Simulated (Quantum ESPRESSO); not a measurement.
# KMnAs: a ladder in the k mesh, part 2 of 2

Two starts of KMnAs are run at each rung of the k mesh.

Quantum ESPRESSO 7.5; LDA; plane waves with GBRV 1.5 LDA potentials, no spin-orbit coupling (settings of the first rung).

So far, largest spin moment in the atom's sphere (μB): step 2 (rung 1, start ferro ++) 3.13; step 3 (rung 1, start antiferro +-) 3.46; step 4 (rung 2, start ferro ++) 3.49; step 5 (rung 2, start antiferro +-) 3.55; step 6 (rung 4, start ferro ++) 3.46.

## 7. Rung 4, start antiferro +-

Contents of pw.in:

```
&CONTROL
  calculation = 'scf'
  prefix = 'pwscf'
  outdir = './tmp'
  pseudo_dir = './pseudo'
  disk_io = 'nowf'
/
&SYSTEM
  ibrav = 0
  nat = 6
  ntyp = 4
  ecutwfc = 40
  ecutrho = 280
  nbnd = 39
  occupations = 'smearing'
  smearing = 'fd'
  degauss = 0.00734986
  nspin = 2
  starting_magnetization(1) = 0
  starting_magnetization(2) = 0.2333
  starting_magnetization(3) = -0.2333
  starting_magnetization(4) = 0
/
&ELECTRONS
  conv_thr = 1.2d-08
  electron_maxstep = 150
  mixing_beta = 0.3
/
ATOMIC_SPECIES
K      39.0983 k_lda_v1.4.uspp.F.UPF
Mn1    54.9380 mn_lda_v1.5.uspp.F.UPF
Mn2    54.9380 mn_lda_v1.5.uspp.F.UPF
As     74.9216 as_lda_v1.uspp.F.UPF
CELL_PARAMETERS bohr
   8.2616312833    0.0000000000    0.0000000000
   0.0000000000    8.2616312833    0.0000000000
   0.0000000000    0.0000000000   15.0698685350
ATOMIC_POSITIONS crystal
K       0.5000000000    0.0000000000    0.6528580000
K       0.0000000000    0.5000000000    0.3471420000
Mn1     0.5000000000    0.5000000000    0.0000000000
Mn2     0.0000000000    0.0000000000    0.0000000000
As      0.5000000000    0.0000000000    0.1707350000
As      0.0000000000    0.5000000000    0.8292650000
K_POINTS automatic
6 6 6 0 0 0
```

Started as:

```
$ OMP_NUM_THREADS=1 mpirun -n 2 pw.x -nk 2 -in pw.in > pw.out
```

The program printed:

```text
     [... lines left out ...]
Program PWSCF v.7.5 starts
     [... lines left out ...]
     number of atoms/cell      =            6
     [... lines left out ...]
     number of electrons       =        58.00
     number of Kohn-Sham states=           39
     kinetic-energy cutoff     =      40.0000  Ry
     charge density cutoff     =     280.0000  Ry
     scf convergence threshold =      1.2E-08
     [... lines left out ...]
      8 Sym. Ops. (no inversion) found
     [... lines left out ...]
     number of k points=    40  Fermi-Dirac smearing, width (Ry)=  0.0073
     [... lines left out ...]
     iteration # 18     ecut=    40.00 Ry     beta= 0.30
     [... lines left out ...]
     Magnetic moment per site  (integrated on atomic sphere of radius R)
     atom   1 (R=0.320)  charge=  8.0627  magn= -0.0000
     atom   2 (R=0.320)  charge=  8.0627  magn= -0.0000
     atom   3 (R=0.243)  charge= 13.2891  magn=  3.5569
     atom   4 (R=0.243)  charge= 13.2884  magn= -3.5568
     atom   5 (R=0.243)  charge=  3.0229  magn=  0.0000
     atom   6 (R=0.243)  charge=  3.0229  magn=  0.0000
     [... lines left out ...]
     the Fermi energy is     6.9294 ev
!    total energy              =    -616.01656185 Ry
     estimated scf accuracy    <          8.2E-09 Ry
     smearing contrib. (-TS)   =      -0.00117701 Ry
     [... lines left out ...]
     total magnetization       =    -0.00 Bohr mag/cell
     absolute magnetization    =     7.94 Bohr mag/cell
     convergence has been achieved in  18 iterations
```

It took 2.3 min on 2 MPI ranks of Intel Xeon 6975P-C (Granite Rapids), shared host; peak memory 0.68 GiB.

Numbers from this step:

```yaml
magnetization: 0 μB
final_state: antiferromagnetic
largest_moment: 3.557 μB
```

## 8. Rung 5, start ferro ++

Contents of pw.in:

```
&CONTROL
  calculation = 'scf'
  prefix = 'pwscf'
  outdir = './tmp'
  pseudo_dir = './pseudo'
  disk_io = 'nowf'
/
&SYSTEM
  ibrav = 0
  nat = 6
  ntyp = 3
  ecutwfc = 40
  ecutrho = 280
  nbnd = 43
  occupations = 'smearing'
  smearing = 'fd'
  degauss = 0.00734986
  nspin = 2
  starting_magnetization(1) = 0
  starting_magnetization(2) = 0.2333
  starting_magnetization(3) = 0
/
&ELECTRONS
  conv_thr = 1.2d-08
  electron_maxstep = 150
  mixing_beta = 0.3
/
ATOMIC_SPECIES
K      39.0983 k_lda_v1.4.uspp.F.UPF
Mn     54.9380 mn_lda_v1.5.uspp.F.UPF
As     74.9216 as_lda_v1.uspp.F.UPF
CELL_PARAMETERS bohr
   8.2616312833    0.0000000000    0.0000000000
   0.0000000000    8.2616312833    0.0000000000
   0.0000000000    0.0000000000   15.0698685350
ATOMIC_POSITIONS crystal
K       0.5000000000    0.0000000000    0.6528580000
K       0.0000000000    0.5000000000    0.3471420000
Mn      0.5000000000    0.5000000000    0.0000000000
Mn      0.0000000000    0.0000000000    0.0000000000
As      0.5000000000    0.0000000000    0.1707350000
As      0.0000000000    0.5000000000    0.8292650000
K_POINTS automatic
8 8 8 0 0 0
```

The program printed:

```text
     [... lines left out ...]
Program PWSCF v.7.5 starts
     [... lines left out ...]
     number of atoms/cell      =            6
     [... lines left out ...]
     number of electrons       =        58.00
     number of Kohn-Sham states=           43
     kinetic-energy cutoff     =      40.0000  Ry
     charge density cutoff     =     280.0000  Ry
     scf convergence threshold =      1.2E-08
     [... lines left out ...]
     16 Sym. Ops., with inversion, found ( 8 have fractional translation)
     [... lines left out ...]
     number of k points=    75  Fermi-Dirac smearing, width (Ry)=  0.0073
     [... lines left out ...]
     iteration # 17     ecut=    40.00 Ry     beta= 0.30
     [... lines left out ...]
     Magnetic moment per site  (integrated on atomic sphere of radius R)
     atom   1 (R=0.320)  charge=  8.0699  magn=  0.0368
     atom   2 (R=0.320)  charge=  8.0699  magn=  0.0368
     atom   3 (R=0.243)  charge= 13.2972  magn=  3.4622
     atom   4 (R=0.243)  charge= 13.2972  magn=  3.4622
     atom   5 (R=0.243)  charge=  3.0072  magn= -0.0430
     atom   6 (R=0.243)  charge=  3.0072  magn= -0.0430
     [... lines left out ...]
     the Fermi energy is     6.9206 ev
!    total energy              =    -615.96149515 Ry
     estimated scf accuracy    <          1.8E-09 Ry
     smearing contrib. (-TS)   =      -0.01074034 Ry
     [... lines left out ...]
     total magnetization       =     7.71 Bohr mag/cell
     absolute magnetization    =     7.97 Bohr mag/cell
     convergence has been achieved in  17 iterations
```

It took 4.2 min on 2 MPI ranks; peak memory 0.89 GiB; 8.3 min of CPU time.

Numbers from this step:

* magnetization: 7.708 μB
* final state: ferromagnetic
* largest moment: 3.462 μB

## 9. Rung 5, start antiferro +-

Edit pw.in of step 8 so:

```diff
@@ -10,6 +10,6 @@
   nat = 6
-  ntyp = 3
+  ntyp = 4
   ecutwfc = 40
   ecutrho = 280
-  nbnd = 43
+  nbnd = 39
   occupations = 'smearing'
@@ -20,3 +20,4 @@
   starting_magnetization(2) = 0.2333
-  starting_magnetization(3) = 0
+  starting_magnetization(3) = -0.2333
+  starting_magnetization(4) = 0
 /
@@ -29,3 +30,4 @@
 K      39.0983 k_lda_v1.4.uspp.F.UPF
-Mn     54.9380 mn_lda_v1.5.uspp.F.UPF
+Mn1    54.9380 mn_lda_v1.5.uspp.F.UPF
+Mn2    54.9380 mn_lda_v1.5.uspp.F.UPF
 As     74.9216 as_lda_v1.uspp.F.UPF
@@ -38,4 +40,4 @@
 K       0.0000000000    0.5000000000    0.3471420000
-Mn      0.5000000000    0.5000000000    0.0000000000
-Mn      0.0000000000    0.0000000000    0.0000000000
+Mn1     0.5000000000    0.5000000000    0.0000000000
+Mn2     0.0000000000    0.0000000000    0.0000000000
 As      0.5000000000    0.0000000000    0.1707350000
```

The program printed:

```text
     [... lines left out ...]
Program PWSCF v.7.5 starts
     [... lines left out ...]
     number of atoms/cell      =            6
     [... lines left out ...]
     number of electrons       =        58.00
     number of Kohn-Sham states=           39
     kinetic-energy cutoff     =      40.0000  Ry
     charge density cutoff     =     280.0000  Ry
     scf convergence threshold =      1.2E-08
     [... lines left out ...]
      8 Sym. Ops. (no inversion) found
     [... lines left out ...]
     number of k points=    75  Fermi-Dirac smearing, width (Ry)=  0.0073
     [... lines left out ...]
     iteration # 18     ecut=    40.00 Ry     beta= 0.30
     [... lines left out ...]
     Magnetic moment per site  (integrated on atomic sphere of radius R)
     atom   1 (R=0.320)  charge=  8.0628  magn= -0.0000
     atom   2 (R=0.320)  charge=  8.0628  magn= -0.0000
     atom   3 (R=0.243)  charge= 13.2890  magn=  3.5577
     atom   4 (R=0.243)  charge= 13.2884  magn= -3.5576
     atom   5 (R=0.243)  charge=  3.0229  magn=  0.0000
     atom   6 (R=0.243)  charge=  3.0229  magn=  0.0000
     [... lines left out ...]
     the Fermi energy is     6.9248 ev
!    total energy              =    -616.01667566 Ry
     estimated scf accuracy    <          5.2E-10 Ry
     smearing contrib. (-TS)   =      -0.00111676 Ry
     [... lines left out ...]
     total magnetization       =     0.00 Bohr mag/cell
     absolute magnetization    =     7.94 Bohr mag/cell
     convergence has been achieved in  18 iterations
```

It took 4.1 min on 2 MPI ranks; peak memory 0.86 GiB; 8.2 min of CPU time.

Numbers from this step:

| Property | Result |
| --- | --- |
| magnetization | 0 μB |
| final state | antiferromagnetic |
| largest moment | 3.558 μB |

## 10. An input with a fault

One input was spoiled on purpose, to see how the program answers.

Contents of pw.in:

```
&CONTROL
  calculation = 'scf'
  prefix = 'pwscf'
  outdir = './tmp'
  pseudo_dir = './pseudo'
  disk_io = 'nowf'
/
&SYSTEM
  ibrav = 0
  nat = 6
  ntyp = 3
  encut = 500
  ecutwfc = 40
  ecutrho = 280
  nbnd = 43
  occupations = 'smearing'
  smearing = 'fd'
  degauss = 0.00734986
  nspin = 2
  starting_magnetization(1) = 0
  starting_magnetization(2) = 0.2333
  starting_magnetization(3) = 0
/
&ELECTRONS
  conv_thr = 1.2d-08
  electron_maxstep = 50
  mixing_beta = 0.3
/
ATOMIC_SPECIES
K      39.0983 k_lda_v1.4.uspp.F.UPF
Mn     54.9380 mn_lda_v1.5.uspp.F.UPF
As     74.9216 as_lda_v1.uspp.F.UPF
CELL_PARAMETERS angstrom
   4.3718670000    0.0000000000    0.0000000000
   0.0000000000    4.3718670000    0.0000000000
   0.0000000000    0.0000000000    7.9746310000
ATOMIC_POSITIONS crystal
K       0.5000000000    0.0000000000    0.6528580000
K       0.0000000000    0.5000000000    0.3471420000
Mn      0.5000000000    0.5000000000    0.0000000000
Mn      0.0000000000    0.0000000000    0.0000000000
As      0.5000000000    0.0000000000    0.1707350000
As      0.0000000000    0.5000000000    0.8292650000
K_POINTS automatic
8 8 8 0 0 0
```

The program printed:

```text
     [... lines left out ...]
Program PWSCF v.7.5 starts
     Error in routine  read_namelists (1):
      bad line in namelist &system: "  encut = 500" (error could be in the previous line)
 %%%%%%%%%%%%%%%%%%%%%%%%%%%%%%%%%%%%%%%%%%%%%%%%%%%%%%%%%%%%%%%%%%%%%%%%%%%%%%
     stopping ...
```

It took 0.59 s on 2 MPI ranks; peak memory 0.05 GiB.

The input was rejected at the start.

The program's message: “read_namelists (1): bad line in namelist &system: " encut = 500" (error could be in the previous line)”

The fault put into the input: a keyword of another program.

## 11. The rungs together

Ladder, by row:

```tsv
rung	mesh	state from the first start	state from the second start	second less first (meV a seeded atom)	moment, first (μB)	moment, second (μB)	CPU time (s)
1	2x2x1	ferromagnetic	antiferromagnetic	-232.9	3.127	3.458	118.3
2	4x4x2	ferromagnetic	antiferromagnetic	-360.6	3.494	3.551	210.1
4	6x6x6	ferromagnetic	antiferromagnetic	-377	3.457	3.557	555.7
5	8x8x8	ferromagnetic	antiferromagnetic	-375.4	3.462	3.558	988.5
```

## 12. Outcome

```
range of the largest moment, first start             : 3.13 to 3.49 μB; second start 3.46 to 3.56 μB
range of CPU time                                    : 2 min to 16 min
range of the energy difference                       : -377 to -233 meV a seeded atom
first rung that agrees with the last (margins below) : 2
```

From rung 2 on the states are those of the last rung, the moments stay within 0.05 μB of it and the difference within 19 meV; rung 2 took 21 % of its CPU time. Energies are free energies at an electronic temperature of 1160 K, which lowers moments and differences where the moments are itinerant.

[Logs and program files are shortened in this print: banners, set-up blocks, solver, clock and traceback lines can be left out without a mark of their own.]

[Logs are printed without paths, hosts, clocks, repeated set-up lines and the standing remarks that a program may print on its own settings, such as how far it seeks lower states.]

[Hosts, paths, dates, database ids (printed as entryN), source tags and the programs' standing remarks are cut or masked in the printed files.]

[Where a cell is said to come from a database of computed structures, the database is the Materials Project.]
